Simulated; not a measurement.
# Charge state −1 of Mo_Si in Si3N4 (P6_3/m)

Wanted: the geometry of Mo_Si at charge −1 in Si3N4 (P6_3/m), and the states that it brings. We take a cell of 126 host atoms with 1 Si taken out and 1 Mo put in.

Program: an electronic-structure code. Level of theory: plane-wave PAW DFT, PBEsol; relaxation and single points of a defect supercell at fixed charge in a uniform background. Results are calculated unless marked as measured.

**1. Starting point**

The cell holds 126 atoms: 53 Si, 72 N and 1 Mo. Cell: a = 13.206 Å, b = 13.206 Å, c = 8.731 Å, α = 90.0°, β = 90.0°, γ = 120.0°. It derives from Si3N4 (space group P6_3/m). Nearest the centre at fractional (0.353, 0.473, 0.583): Mo44 at 0.00 Å, N62 at 1.73 Å, N113 at 1.74 Å, N71 at 1.74 Å, N67 at 1.74 Å, Si86 at 2.91 Å, Si2 at 2.91 Å, Si56 at 3.00 Å. The cell carries charge −1.

Known beforehand: the electronic dielectric constant, (4.29, 4.29, 4.37), and the static one, (8.29, 8.29, 8.25), from a response run on this crystal (DFPT, PBEsol) at that run's own cell.

The cell's shortest repeat is 8.7 Å.

Spin is on, and the cell's moment is fixed at 1 μB.

**2. Relaxing the atoms, PBEsol**

Random displacements of about 0.05 Å break the site symmetry at the start, so that the relaxation can reach a distorted minimum if there is one. Forces are taken at one point at (¼, ¼, ¼). The cell holds 1 electron more than the neutral one, with a uniform background that keeps it neutral on the whole. The electron count is odd, so at least one spin is unpaired; this run locks the moment at 1 μB.

The input, qm1_M1.relax/input.yaml:

```yaml
crystal:
  lattice:
    - [11.43668588, 6.60297367, 0.0]
    - [-11.43668588, 6.60297367, 0.0]
    - [0.0, 0.0, 8.73076733]
  atoms:
    - { symbol: Si, position: [0.01950046, 0.80655545, 0.25] }
    - { symbol: Si, position: [0.3528338, 0.47322211, 0.25] }
    - { symbol: Si, position: [0.68616713, 0.13988878, 0.25] }
    - { symbol: Si, position: [0.21294502, 0.01950046, 0.08333333] }
    - { symbol: Si, position: [0.54627835, 0.68616713, 0.08333333] }
    - { symbol: Si, position: [0.87961168, 0.3528338, 0.08333333] }
    - { symbol: Si, position: [0.13988878, 0.45372165, 0.08333333] }
    - { symbol: Si, position: [0.47322211, 0.12038832, 0.08333333] }
    - { symbol: Si, position: [0.80655545, 0.78705498, 0.08333333] }
    - { symbol: Si, position: [0.19344455, 0.21294502, 0.25] }
    - { symbol: Si, position: [0.52677789, 0.87961168, 0.25] }
    - { symbol: Si, position: [0.86011122, 0.54627835, 0.25] }
    - { symbol: Si, position: [0.12038832, 0.6471662, 0.25] }
    - { symbol: Si, position: [0.45372165, 0.31383287, 0.25] }
    - { symbol: Si, position: [0.78705498, 0.98049954, 0.25] }
    - { symbol: Si, position: [0.31383287, 0.86011122, 0.08333333] }
    - { symbol: Si, position: [0.6471662, 0.52677789, 0.08333333] }
    - { symbol: Si, position: [0.98049954, 0.19344455, 0.08333333] }
    - { symbol: "N", position: [0.0, 0.66666667, 0.25] }
    - { symbol: "N", position: [0.33333333, 0.33333333, 0.25] }
    - { symbol: "N", position: [0.66666667, 0.0, 0.25] }
    - { symbol: "N", position: [0.0, 0.33333333, 0.08333333] }
    - { symbol: "N", position: [0.33333333, 0.0, 0.08333333] }
    - { symbol: "N", position: [0.66666667, 0.66666667, 0.08333333] }
    - { symbol: "N", position: [0.21345843, 0.45653274, 0.25] }
    - { symbol: "N", position: [0.54679176, 0.12319941, 0.25] }
    - { symbol: "N", position: [0.8801251, 0.78986608, 0.25] }
    - { symbol: "N", position: [0.09025902, 0.8801251, 0.08333333] }
    - { symbol: "N", position: [0.42359235, 0.54679176, 0.08333333] }
    - { symbol: "N", position: [0.75692569, 0.21345843, 0.08333333] }
    - { symbol: "N", position: [0.12319941, 0.57640765, 0.08333333] }
    - { symbol: "N", position: [0.45653274, 0.24307431, 0.08333333] }
    - { symbol: "N", position: [0.78986608, 0.90974098, 0.08333333] }
    - { symbol: "N", position: [0.21013392, 0.09025902, 0.25] }
    - { symbol: "N", position: [0.54346726, 0.75692569, 0.25] }
    - { symbol: "N", position: [0.87680059, 0.42359235, 0.25] }
    - { symbol: "N", position: [0.1198749, 0.21013392, 0.08333333] }
    - { symbol: "N", position: [0.45320824, 0.87680059, 0.08333333] }
    - { symbol: "N", position: [0.78654157, 0.54346726, 0.08333333] }
    - { symbol: "N", position: [0.24307431, 0.78654157, 0.25] }
    - { symbol: "N", position: [0.57640765, 0.45320824, 0.25] }
    - { symbol: "N", position: [0.90974098, 0.1198749, 0.25] }
    - { symbol: Si, position: [0.01950046, 0.80655545, 0.58333333] }
    - { symbol: Mo, position: [0.3528338, 0.47322211, 0.58333333], spin: 1.0 }
    - { symbol: Si, position: [0.68616713, 0.13988878, 0.58333333] }
    - { symbol: Si, position: [0.21294502, 0.01950046, 0.41666667] }
    - { symbol: Si, position: [0.54627835, 0.68616713, 0.41666667] }
    - { symbol: Si, position: [0.87961168, 0.3528338, 0.41666667] }
    - { symbol: Si, position: [0.13988878, 0.45372165, 0.41666667] }
    - { symbol: Si, position: [0.47322211, 0.12038832, 0.41666667] }
    - { symbol: Si, position: [0.80655545, 0.78705498, 0.41666667] }
    - { symbol: Si, position: [0.19344455, 0.21294502, 0.58333333] }
    - { symbol: Si, position: [0.52677789, 0.87961168, 0.58333333] }
    - { symbol: Si, position: [0.86011122, 0.54627835, 0.58333333] }
    - { symbol: Si, position: [0.12038832, 0.6471662, 0.58333333] }
    - { symbol: Si, position: [0.45372165, 0.31383287, 0.58333333] }
    - { symbol: Si, position: [0.78705498, 0.98049954, 0.58333333] }
    - { symbol: Si, position: [0.31383287, 0.86011122, 0.41666667] }
    - { symbol: Si, position: [0.6471662, 0.52677789, 0.41666667] }
    - { symbol: Si, position: [0.98049954, 0.19344455, 0.41666667] }
    - { symbol: "N", position: [0.0, 0.66666667, 0.58333333] }
    - { symbol: "N", position: [0.33333333, 0.33333333, 0.58333333] }
    - { symbol: "N", position: [0.66666667, 0.0, 0.58333333] }
    - { symbol: "N", position: [0.0, 0.33333333, 0.41666667] }
    - { symbol: "N", position: [0.33333333, 0.0, 0.41666667] }
    - { symbol: "N", position: [0.66666667, 0.66666667, 0.41666667] }
    - { symbol: "N", position: [0.21345843, 0.45653274, 0.58333333] }
    - { symbol: "N", position: [0.54679176, 0.12319941, 0.58333333] }
    - { symbol: "N", position: [0.8801251, 0.78986608, 0.58333333] }
    - { symbol: "N", position: [0.09025902, 0.8801251, 0.41666667] }
    - { symbol: "N", position: [0.42359235, 0.54679176, 0.41666667] }
    - { symbol: "N", position: [0.75692569, 0.21345843, 0.41666667] }
    - { symbol: "N", position: [0.12319941, 0.57640765, 0.41666667] }
    - { symbol: "N", position: [0.45653274, 0.24307431, 0.41666667] }
    - { symbol: "N", position: [0.78986608, 0.90974098, 0.41666667] }
    - { symbol: "N", position: [0.21013392, 0.09025902, 0.58333333] }
    - { symbol: "N", position: [0.54346726, 0.75692569, 0.58333333] }
    - { symbol: "N", position: [0.87680059, 0.42359235, 0.58333333] }
    - { symbol: "N", position: [0.1198749, 0.21013392, 0.41666667] }
    - { symbol: "N", position: [0.45320824, 0.87680059, 0.41666667] }
    - { symbol: "N", position: [0.78654157, 0.54346726, 0.41666667] }
    - { symbol: "N", position: [0.24307431, 0.78654157, 0.58333333] }
    - { symbol: "N", position: [0.57640765, 0.45320824, 0.58333333] }
    - { symbol: "N", position: [0.90974098, 0.1198749, 0.58333333] }
    - { symbol: Si, position: [0.01950046, 0.80655545, 0.91666667] }
    - { symbol: Si, position: [0.3528338, 0.47322211, 0.91666667] }
    - { symbol: Si, position: [0.68616713, 0.13988878, 0.91666667] }
    - { symbol: Si, position: [0.21294502, 0.01950046, 0.75] }
    - { symbol: Si, position: [0.54627835, 0.68616713, 0.75] }
    - { symbol: Si, position: [0.87961168, 0.3528338, 0.75] }
    - { symbol: Si, position: [0.13988878, 0.45372165, 0.75] }
    - { symbol: Si, position: [0.47322211, 0.12038832, 0.75] }
    - { symbol: Si, position: [0.80655545, 0.78705498, 0.75] }
    - { symbol: Si, position: [0.19344455, 0.21294502, 0.91666667] }
    - { symbol: Si, position: [0.52677789, 0.87961168, 0.91666667] }
    - { symbol: Si, position: [0.86011122, 0.54627835, 0.91666667] }
    - { symbol: Si, position: [0.12038832, 0.6471662, 0.91666667] }
    - { symbol: Si, position: [0.45372165, 0.31383287, 0.91666667] }
    - { symbol: Si, position: [0.78705498, 0.98049954, 0.91666667] }
    - { symbol: Si, position: [0.31383287, 0.86011122, 0.75] }
    - { symbol: Si, position: [0.6471662, 0.52677789, 0.75] }
    - { symbol: Si, position: [0.98049954, 0.19344455, 0.75] }
    - { symbol: "N", position: [0.0, 0.66666667, 0.91666667] }
    - { symbol: "N", position: [0.33333333, 0.33333333, 0.91666667] }
    - { symbol: "N", position: [0.66666667, 0.0, 0.91666667] }
    - { symbol: "N", position: [0.0, 0.33333333, 0.75] }
    - { symbol: "N", position: [0.33333333, 0.0, 0.75] }
    - { symbol: "N", position: [0.66666667, 0.66666667, 0.75] }
    - { symbol: "N", position: [0.21345843, 0.45653274, 0.91666667] }
    - { symbol: "N", position: [0.54679176, 0.12319941, 0.91666667] }
    - { symbol: "N", position: [0.8801251, 0.78986608, 0.91666667] }
    - { symbol: "N", position: [0.09025902, 0.8801251, 0.75] }
    - { symbol: "N", position: [0.42359235, 0.54679176, 0.75] }
    - { symbol: "N", position: [0.75692569, 0.21345843, 0.75] }
    - { symbol: "N", position: [0.12319941, 0.57640765, 0.75] }
    - { symbol: "N", position: [0.45653274, 0.24307431, 0.75] }
    - { symbol: "N", position: [0.78986608, 0.90974098, 0.75] }
    - { symbol: "N", position: [0.21013392, 0.09025902, 0.91666667] }
    - { symbol: "N", position: [0.54346726, 0.75692569, 0.91666667] }
    - { symbol: "N", position: [0.87680059, 0.42359235, 0.91666667] }
    - { symbol: "N", position: [0.1198749, 0.21013392, 0.75] }
    - { symbol: "N", position: [0.45320824, 0.87680059, 0.75] }
    - { symbol: "N", position: [0.78654157, 0.54346726, 0.75] }
    - { symbol: "N", position: [0.24307431, 0.78654157, 0.91666667] }
    - { symbol: "N", position: [0.57640765, 0.45320824, 0.91666667] }
    - { symbol: "N", position: [0.90974098, 0.1198749, 0.91666667] }
  host:
    repeats: [1, 1, 3]
    atoms:
      - { symbol: Si, position: [0.01950046, 0.80655545, 0.75] }
      - { symbol: Si, position: [0.3528338, 0.47322211, 0.75] }
      # ... 40 more atoms of the perfect host
total_charge: -1
basis:
  ecutwfc: 420
  xc_grid: 2
hamiltonian:
  xc: pbesol
  pseudopotentials: { kind: paw, paw: { folder: soft_1 }, xc_functional: pbe }
kpoints:
  mp_grid: { grid: [1, 1, 1], shift: [0.25, 0.25, 0.25] }
magnetization:
  spin_polarized: true
  initial_magnetization: 1
  spin_locking: { lock_magnetization: hard }
scf:
  occupations: { method: fixed }
  max_iter: 80
output:
  forces: true
  charged_corrections:
    epsilon: [4.29, 4.29, 4.37]
    static_epsilon: [8.29, 8.29, 8.25]
    defect_position: [0.352834, 0.473222, 0.583333]
relax:
  f_tol: 0.02
  max_steps: 80
  random_displacement: { amplitude: 0.05, seed: 1931 }
checkpoint:
  write: "../qm1_M1.relax.run"
  compress: false
  write_wavefunctions: true
  write_every: 100000
```

The run is started by

```console
$ dft run input.yaml --threads 4 --pin off --max-ram 15073MiB --backend cpu --events-out ev --progress --plain --runs-dir out
```

Numbers of over 12 decimals in the logs are rounded to 6 here.

The program printed:

```text
[... repeated set-up lines and file paths are left out, and long positions are rounded to six places ...]
Engine: dft, x86_64-unknown-linux-gnu
Pseudopotentials: kind: paw
Pseudopotential: Si, paw, valence charge 4, recommended cutoff 420 eV (normal), soft_1/Si.paw
Pseudopotential: N, paw, valence charge 5, recommended cutoff 420 eV (normal), soft_1/N.paw
Pseudopotential: Mo, paw, valence charge 14, recommended cutoff 420 eV (normal), soft_1/Mo.paw
Functional definition: PBEsol
  exchange = pbesol_x
  correlation = pbesol_c
Crystal: 126 atoms, lattice volume = 1318.628 Å³
Basis set: ecut = 420 eV, 25805 PW (Γ), exchange–correlation on 180×180×120 points (8 copies of the dense FFT grid, shifted against one another)
Bands: 420, of which v1, the nominal top of the filled ones, is band 294 counted from 1 (293 counted from 0)
Symmetry: 1 space group operations
k-points: 1
Non-local potential: Si, projectors of the file, l = 0: 2, l = 1: 2, l = 2: 1
Non-local potential: N, projectors of the file, l = 0: 2, l = 1: 2, l = 2: 1
Non-local potential: Mo, projectors of the file, l = 0: 3, l = 1: 2, l = 2: 2, l = 3: 1
PAW form: soft (Blöchl's): semilocal exchange-correlation on the pseudo side does not see the compensation charge
PAW frozen core: Si, regenerated for the run's functional, and the local potential with it (the file was generated under x = pbe(κ = 0.804, μ = 0.219515), c = pbe(β = 0.066725))
PAW frozen core: N, regenerated for the run's functional, and the local potential with it (the file was generated under x = pbe(κ = 0.804, μ = 0.219515), c = pbe(β = 0.066725))
PAW frozen core: Mo, regenerated for the run's functional, and the local potential with it (the file was generated under x = pbe(κ = 0.804, μ = 0.219515), c = pbe(β = 0.066725))
PAW one-centre angular grid: Si, 110 points (default); XC on 64 Gauss nodes
PAW one-centre angular grid: N, 110 points (default); XC on 64 Gauss nodes
PAW one-centre angular grid: Mo, 590 points (default); XC on 64 Gauss nodes
Initial density: superposition of atomic densities (chi_scale 0.1, normalization cell, long waves kept (reshape's long-wave potential 0.10 eV rms))
Starting moments: Σ|m| = 1 μB on 1 of 126 sites
Initial wavefunctions: pseudopotential atomic-orbital guess
Functional: x = pbesol(κ = 0.804, μ = 0.123457), c = pbesol(β = 0.046)
SCF iter   1: F=—  HF=-65310.437614 eV  |F-HF|=—  |Δ(HF+E_count)|=         —  Δρ=7.35e-2 (↑7.35e-2 ↓7.35e-2)  dr2=3.00e2  dr2_m=2.07e-1  M=1.000 μB ∫|m|=1.060 μB  β_m=0.30  ethr=3.10e-3  ⟨swp⟩=6.0  Hψ=3323  notcnv=0  defer=245
preconditioner: auto → Resta (q_TF=auto, 2.384 Å⁻¹)  ε∞=3.6  [insulator: Δε(μ)=0.538 eV  Ē_g=15.260 eV  n_scr=282 (ndim 8)  ℏωp=24.6 eV  f_vac=0.010  ε∞_Penn≈3.6]
spin=Collinear: Resta preconditioning applied to the charge; magnetization (m = ρ↑ − ρ↓) channel mixes plain (no charge-response kernel on spin).
SCF iter   2: F=—  HF=-65238.228972 eV  |F-HF|=—  |Δ(HF+E_count)|=    7.22e1  Δρ=3.78e-2 (↑3.77e-2 ↓3.78e-2)  dr2=7.67e1  dr2_m=1.04e-1  M=1.000 μB ∫|m|=1.075 μB  β_m=0.44  ethr=3.10e-3  ⟨swp⟩=3.0  Hψ=1447  notcnv=0  defer=248
SCF iter   3: F=—  HF=-65216.687840 eV  |F-HF|=—  |Δ(HF+E_count)|=    2.15e1  Δρ=1.39e-2 (↑1.39e-2 ↓1.38e-2)  dr2=5.43e0  dr2_m=1.72e-2  M=1.000 μB ∫|m|=1.110 μB  β_m=0.69  ethr=3.10e-3  ⟨swp⟩=5.0  Hψ=1210  notcnv=0  defer=246
SCF iter   4: F=—  HF=-65216.206077 eV  |F-HF|=—  |Δ(HF+E_count)|=   4.82e-1  Δρ=4.85e-3 (↑4.85e-3 ↓4.64e-3)  dr2=2.52e0  dr2_m=5.84e-3  M=1.000 μB ∫|m|=1.108 μB  β_m=0.53  ethr=9.25e-4  ⟨swp⟩=4.5  Hψ=1459  notcnv=0  defer=249
SCF iter   5: F=—  HF=-65215.828395 eV  |F-HF|=—  |Δ(HF+E_count)|=   3.78e-1  Δρ=1.33e-3 (↑1.33e-3 ↓1.31e-3)  dr2=9.08e-2  dr2_m=1.71e-4  M=1.000 μB ∫|m|=1.115 μB  β_m=0.77  ethr=4.29e-4  ⟨swp⟩=4.0  Hψ=1463  notcnv=0  defer=248
[...]
NSCF: frozen V_eff on 1 k-points
[...]
SCF converged after 5 iterations
Magnetization: 1.0000 μB (294.0000 up, 293.0000 down)
Absolute magnetization: 1.1905 μB (∫|ρ↑−ρ↓|, with the PAW one-centre terms)
Spin contamination: 0.0102 ħ² per cell (⟨S²⟩ above its minimum at these occupations)
Per-site moments (μB) at R_I (Å): [(-1.2589202672945174e-6, 0.712686), (0.000942564, 0.686710), (-1.302481357481976e-5, 0.711016), [... 123 left out ...]
Free energy (F): -65224.810343 eV
Harris-Foulkes:  -65224.810343 eV  (|F-HF|=1.97e-8)
Internal energy: -65224.810343 eV  (E = F + TS)
E sigma→0 (E₀):  -65224.810343 eV
Fermi energy:    10.864093 (↑ 10.643610, ↓ 10.864093) eV
--- Per-component energies (eV) ---
  E_band       = 347.925397
  E_kinetic    = 12359.605283
  E_local      = -19957.979594  (includes V_loc(G=0)·N_el)
  E_nonlocal   = 3809.969008
  E_hartree    = 7107.940940
  E_xc         = -7505.698662
  E_vxc        = -8318.942592  (∫ρ·V_xc dr)
  E_paw        = -38454.682251  (= ΣΔE_a)
  E_vpaw       = -1760.676726  (= ΣTr[D̂ρ^β])
  E_aug_tail   = 0.064680  (compensation charges beyond the density's cutoff)
  E_ewald      = -22587.934878
  E_core_change = 3.905132  (= ΣΔE_core)
  E_smearing   = -0.000000  (= −TS)
  E_closure    = 0.000000  (closes the sum)
  E_deformation_potential = -16.428515  (in the stress; not in F)
  Σ components = -65224.810343   (vs F -65224.810343, Δ=0.00e0)
--- Forces (eV/Å), atoms counted from 1 ---
  atom   1  Si    -0.00032468     0.00012223    -0.00010493
  atom   2  Si     0.00104555    -0.00056579    -0.00077831
  [... 41 atoms left out ...]
  atom  44  Mo     0.00102384    -0.00242038     0.00065319
  [... 7 atoms left out ...]
  atom  52  Si     0.00112470     0.00188235    -0.00009787
  [... 3 atoms left out ...]
  atom  56  Si    -0.00038186    -0.00392749     0.00002170
  [... 5 atoms left out ...]
  atom  62  N     -0.00044477     0.00284840    -0.00027299
  [... 4 atoms left out ...]
  atom  67  N      0.00055527     0.00182392    -0.00005731
  [... 3 atoms left out ...]
  atom  71  N     -0.00157610    -0.00097911    -0.00137648
  [... 14 atoms left out ...]
  atom  86  Si     0.00120485    -0.00102992     0.00103704
  [... 2 atoms left out ...]
  atom  89  Si     0.00158876     0.00093919    -0.00102081
  [... 23 atoms left out ...]
  atom 113  N     -0.00165816    -0.00082083     0.00123248
  [... 13 atoms left out ...]
  max |Σ_I F_I| component: 4.58e-5 eV/Å
--- Charged-cell corrections in eV (Makov–Payne, q = -1.000 e, ε = [8.290, 8.290, 8.250]) ---
  F (periodic)     = -65224.810343  (uncorrected; the corrections below are reported, never added to it)
  E_corr1          = +0.218289  (monopole, q²α_M/2ε̄L, of the cell on which ε is isotropic)
  F Makov-Payne    = -65224.592053  (F + E_corr1; no measured alignment; for a localised charge, not one spread in a band: unchecked)
  no potential alignment in this run, which stands beside a crystal: run the host's input off dft write-host-input, and read the two finished runs by dft place-levels (neither reads a slab, a wire or a sheet, whose cell leaves a vacuum)
--- Band table (eV) ---
  k-point 0 ↑: bands = ["-50.8431", "-25.5315", "-25.2573", "-24.6767", [... 412 left out ...] "17.2407", "17.2669", "17.2991", "17.3225"]
  k-point 0 ↓: bands = ["-50.3699", "-24.9410", "-24.9058", "-24.0770", [... 412 left out ...] "17.2447", "17.2715", "17.3040", "17.3280"]
--- Relaxed structure (11 steps of the walk, 10 accepted, 0 SCFs on fresh bases) ---
  F+E_penalty+E_count = -65224.81034257 eV   max|allowed force component| = 3.927e-3 eV/Å
  atoms:
    - { symbol: Si, position: [0.019324, 0.805278, 0.249523] }
    - { symbol: Si, position: [0.348775, 0.473976, 0.244491] }
    [... 41 atoms left out ...]
    - { symbol: Mo, position: [0.386247, 0.477343, 0.583699] }
    [... 7 atoms left out ...]
    - { symbol: Si, position: [0.187381, 0.204808, 0.583734] }
    [... 3 atoms left out ...]
    - { symbol: Si, position: [0.454902, 0.307960, 0.583711] }
    [... 5 atoms left out ...]
    - { symbol: N, position: [0.329562, 0.310825, 0.583754] }
    [... 4 atoms left out ...]
    - { symbol: N, position: [0.215734, 0.457059, 0.583739] }
    [... 3 atoms left out ...]
    - { symbol: N, position: [0.427381, 0.558913, 0.389372] }
    [... 14 atoms left out ...]
    - { symbol: Si, position: [0.348765, 0.473987, 0.922960] }
    [... 2 atoms left out ...]
    - { symbol: Si, position: [0.549489, 0.688939, 0.750342] }
    [... 23 atoms left out ...]
    - { symbol: N, position: [0.427339, 0.558912, 0.778061] }
    [... 13 atoms left out ...]
```

Elapsed: 11 min, on 4 threads of Intel Xeon Platinum 8259CL at 2.50GHz (Skylake/Cascade Lake), shared host; peak memory 5.7 GiB.

The steps of the relaxation:

```csv
step,energy less that of the first step (eV),largest force component (eV/Å)
1,0.0000,9.5467
2,-6.1123,3.7126
3,-8.5254,1.1099
4,-8.8321,0.9887
5,-8.9186,0.3004
6,-8.8949,0.3300
7,-8.9422,0.1043
8,-8.9424,0.0995
9,-8.9455,0.0621
10,-8.9457,0.0282
11,-8.9458,0.0039
```

Relaxation step 6 was tried and not accepted.

The atoms that moved most (Å, from the sites as typed, ahead of the random displacement, the mean shift of all atoms taken out):

```csv
atom,dx,dy,dz,length
Mo44,0.333,0.245,0.000,0.414
N113,-0.098,0.102,0.242,0.280
N71,-0.097,0.103,-0.242,0.280
N62,0.212,-0.176,0.000,0.276
N83,-0.174,-0.042,0.000,0.179
N76,0.011,-0.124,0.000,0.124
N119,0.010,0.103,0.012,0.104
N35,0.010,0.103,-0.012,0.104
```

The largest force component ends at 0.0039 eV/Å, within the tolerance of 0.02 eV/Å. The energy fell by 8.95 eV, counted from the randomly displaced start.

Neighbours of Mo44 at the end:

```csv
atom,distance (Å)
N71,1.936
N113,1.936
N62,1.936
N67,2.131
N83,2.512
Si56,2.802
Si47,2.924
Si89,2.924
```

(Continued in part 2 of 2.)

[Logs are printed without paths, hosts, clocks, repeated set-up lines and the standing remarks that a program may print on its own settings, such as how far it seeks lower states.]

[Hosts, paths, dates, database ids (printed as entryN), source tags and the programs' standing remarks are cut or masked in the printed files.]

[A defect's name tells the site on which it was built; relaxed atoms can leave that site.]

[For some hosts the program warned that the k-mesh of the response run may be too coarse for force constants and the static dielectric constant; such warnings are not shown here.]
